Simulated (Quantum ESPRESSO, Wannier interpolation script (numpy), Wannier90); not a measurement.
# HfN: Hall response under strain, part 2 of 2

Aim: follow the Hall conductivities of HfN as the cell is strained.

Quantum ESPRESSO and Wannier90; PBE, plane waves, spinors with spin–orbit coupling; Wannier interpolation.

So far. Step 7 (SCF on spinors, Quantum ESPRESSO): The run, held to time reversal, converged; its Fermi energy lies at 20.51 eV on this program's zero.

The database entry behind the starting cell differs from later determinations by our own check (about 0.3 % short), so it need not match the best structure at ambient conditions.

## (9) Berry-phase sums

Level of this step: Wannier interpolation of PBE plane-wave DFT on spinors with spin-orbit coupling, PseudoDojo norm-conserving fully relativistic potentials; rigid bands, intrinsic parts (Wannier interpolation script (numpy)).

The same sums are made on Wannier90's model.

Contents of berry.in:

```
seed = w
model = wannier90
reduce_mesh = true
fermi_energy = 20.50578
temperature = 300
threads = 8
electrons = 9
meshes = 40 40 40  85 85 85  125 125 125
outer_window = 2.29 45.27
frozen_window = 2.29 23.51
broadening = 0.2
```

The run is started by

```console
$ python berry.py berry.in
```

The log of the run:

```text
Wannier interpolation of Berry-phase quantities

 bands 32, functions 20, k-points 125 (5 5 5), neighbours 8
 states in the outer window: 22 to 30; frozen: 10 to 20
 subspace: Omega_I = 21.9001 A^2 [...]; least singular value of the projections 1.96e-01; [...]; share on the trial orbitals 0.9767
 total spread 25.9007 A^2
   n      centre (A)                     spread (A^2)
   1    0.0000    0.0000    0.0000     2.5583
   2    0.0000    0.0000    0.0000     2.5583
   3    0.0000    0.0000    0.0000     1.0974
   4    0.0000    0.0000    0.0000     1.0974
   5    0.0000    0.0000    0.0000     1.6743
   6    0.0000    0.0000    0.0000     1.6743
[...]
sums are averaged over 96 operations of the point group (48 with time reversal)
 Fermi level of the model for 9 electrons at 300 K: 20.4983 eV (-7 meV from the typed one)
 model ready after 2 s

 anomalous Hall conductivity at the Fermi level (S/cm)
   mesh            T = 0: yz          zx          xy    |  T: yz          zx          xy       seconds   points summed
   40   40   40          0.0         0.0         0.0  |         0.0         0.0         0.0       7.3     64000
   85   85   85          0.0         0.0         0.0  |         0.0         0.0         0.0       2.7     20625
  125  125  125          0.0         0.0         0.0  |         0.0         0.0         0.0       7.4     56875
 mesh 40 40 40: spin Hall z:xy x:yz y:zx    -151.1    -151.1    -151.1; orbital     771.1     771.1     771.1; Nernst   0.000   0.000   0.000
 mesh 85 85 85: spin Hall z:xy x:yz y:zx    -161.0    -161.0    -161.0; orbital     784.7     784.7     784.7; Nernst   0.000   0.000   0.000
 mesh 125 125 125: spin Hall z:xy x:yz y:zx    -155.7    -155.7    -155.7; orbital     778.2     778.2     778.2; Nernst   0.000   0.000   0.000
 largest part removed by the averaging on the shifted mesh 40 40 40 (noise of model and mesh): ahc 0, shc 12, ohc 52

 at the Fermi level, T = 300 K: states below 9.000, density of states 0.540 /eV a cell
[...]
plasma energies xx yy zz (eV):    9.855    9.855    9.855
[...]
spin Hall conductivity ((hbar/e) S/cm); rows current, columns field
   x         0.0        0.0        0.0
             0.0        0.0     -155.7
             0.0      155.7        0.0
   y         0.0        0.0      155.7
             0.0        0.0        0.0
          -155.7        0.0        0.0
   z         0.0     -155.7        0.0
           155.7        0.0        0.0
             0.0        0.0        0.0
 orbital (atom-centred) Hall conductivity ((hbar/e) S/cm); rows current, columns field
   x         0.0        0.0        0.0
             0.0        0.0      778.2
             0.0     -778.2        0.0
   y         0.0        0.0     -778.2
             0.0        0.0        0.0
           778.2        0.0        0.0
   z         0.0      778.2        0.0
          -778.2        0.0        0.0
             0.0        0.0        0.0
[...]
done after 20 s
```

Wall time 20 s (8 threads of Arm Neoverse V1, shared host); peak memory 0.25 GiB.

The model misses the run's bands near the Fermi energy by more than 50 meV r.m.s. or 400 meV, so its sums are not taken as properties.

Numbers from this step:

```yaml
least_singular_value_of_the_projections: 0.1961
miss_along_the_path_near_the_fermi_energy_r_m_s: 0.0577 eV
miss_along_the_path_near_the_fermi_energy_largest: 0.1702 eV
```

## (10) The other members

The remaining members follow the same steps, on meshes that follow the cell. Their meshes and the values on the three meshes of the zone sum are listed; a run whose values don't stand shows the reason.

```csv
run,SCF mesh,Wannier mesh,finest sum,spin Hall value on the three meshes
volume strain -0.060,8×8×8,5×5×5,125×125×125,the model missed its limits
volume strain -0.040,8×8×8,5×5×5,120×120×120,the model missed its limits
volume strain -0.020,8×8×8,5×5×5,120×120×120,the model missed its limits
volume strain +0.020,8×8×8,5×5×5,120×120×120,the model missed its limits
volume strain +0.040,8×8×8,5×5×5,120×120×120,"-162, -168, -164"
volume strain +0.060,8×8×8,5×5×5,120×120×120,"-165, -171, -168"
volume strain +0.080,8×8×8,5×5×5,120×120×120,"-171, -176, -174"
```

## (11) The runs together

```csv
run,spin Hall conductivity ((hbar/e) S/cm),"miss along the path near the Fermi energy, r.m.s. (eV)"
volume strain +0.040,-164,0.0486
volume strain +0.060,-168,0.0474
volume strain +0.080,-174,0.0471
```

The runs together, line z:xy. The spin Hall conductivity, z:xy by shift of the Fermi energy, zero at the neutral filling; values in (hbar/e) S/cm:

```csv
shift of the Fermi energy (eV),volume strain +0.040,volume strain +0.060,volume strain +0.080
-1.50,-32.8,-32.4,-32.8
-1.40,-32.6,-32.3,-32.8
-1.35,-32.6,-32.3,-32.8
-1.25,-32.7,-32.5,-33.1
-1.20,-32.8,-32.6,-33.3
-1.10,-33.1,-33.1,-33.8
-1.00,-33.7,-33.7,-34.6
-0.95,-34,-34,-35
-0.85,-34.9,-35,-36.1
-0.75,-36,-36.2,-37.5
-0.70,-36.7,-36.9,-38.3
-0.60,-38.5,-38.8,-40.3
-0.55,-39.6,-39.9,-41.6
-0.45,-42.7,-43.1,-45
-0.35,-51.6,-51.8,-53.2
-0.30,-61.4,-61.6,-62.9
-0.20,-90.7,-91.8,-94
-0.10,-128,-130,-134
-0.05,-147,-150,-155
0.00,-164,-168,-174
0.05,-178,-182,-189
0.10,-188,-192,-201
0.20,-198,-201,-212
0.30,-195,-199,-211
0.35,-192,-195,-208
0.45,-181,-184,-197
0.55,-169,-171,-185
0.60,-163,-165,-179
0.70,-151,-154,-168
0.75,-146,-149,-163
0.85,-137,-141,-155
0.95,-131,-135,-150
1.00,-129,-133,-147
1.10,-127,-135,-155
1.20,-147,-160,-182
1.25,-162,-175,-195
1.35,-188,-202,-217
1.40,-199,-213,-225
1.50,-217,-231,-240
```

The three components z:xy, x:yz and y:zx, in (ħ/e) S/cm:

```csv
run,z:xy,x:yz,y:zx
volume strain +0.040,-164,-164,-164
volume strain +0.060,-168,-168,-168
volume strain +0.080,-174,-174,-174
```

## (12) Summary of results

| Quantity | Value |
| --- | --- |
| spin Hall conductivity z:xy, volume strain +0.040 | -164 (hbar/e) S/cm |
| spin Hall conductivity z:xy, volume strain +0.060 | -168 (hbar/e) S/cm |
| spin Hall conductivity z:xy, volume strain +0.080 | -174 (hbar/e) S/cm |

**Reading.** The three components, equal by symmetry, span -174 to -164 (ħ/e) S/cm over the 3 runs whose values stand. Atoms moved with the cell and were not relaxed. Only the intrinsic part is computed; wherever there are carriers, scattering adds side-jump and skew parts of either sign.

[Logs and program files are shortened in this print: banners, set-up blocks, solver, clock and traceback lines can be left out without a mark of their own.]

[Logs are printed without paths, hosts, clocks, repeated set-up lines and the standing remarks that a program may print on its own settings, such as how far it seeks lower states.]

[Hosts, paths, dates, database ids (printed as entryN), source tags and the programs' standing remarks are cut or masked in the printed files.]

[Where a cell is said to come from a database of computed structures, the database is the Materials Project.]

[Lattice constants of own cells that a recipe calls measured were typed without a cited source.]

[This study's Quantum ESPRESSO runs used version 7.5.]
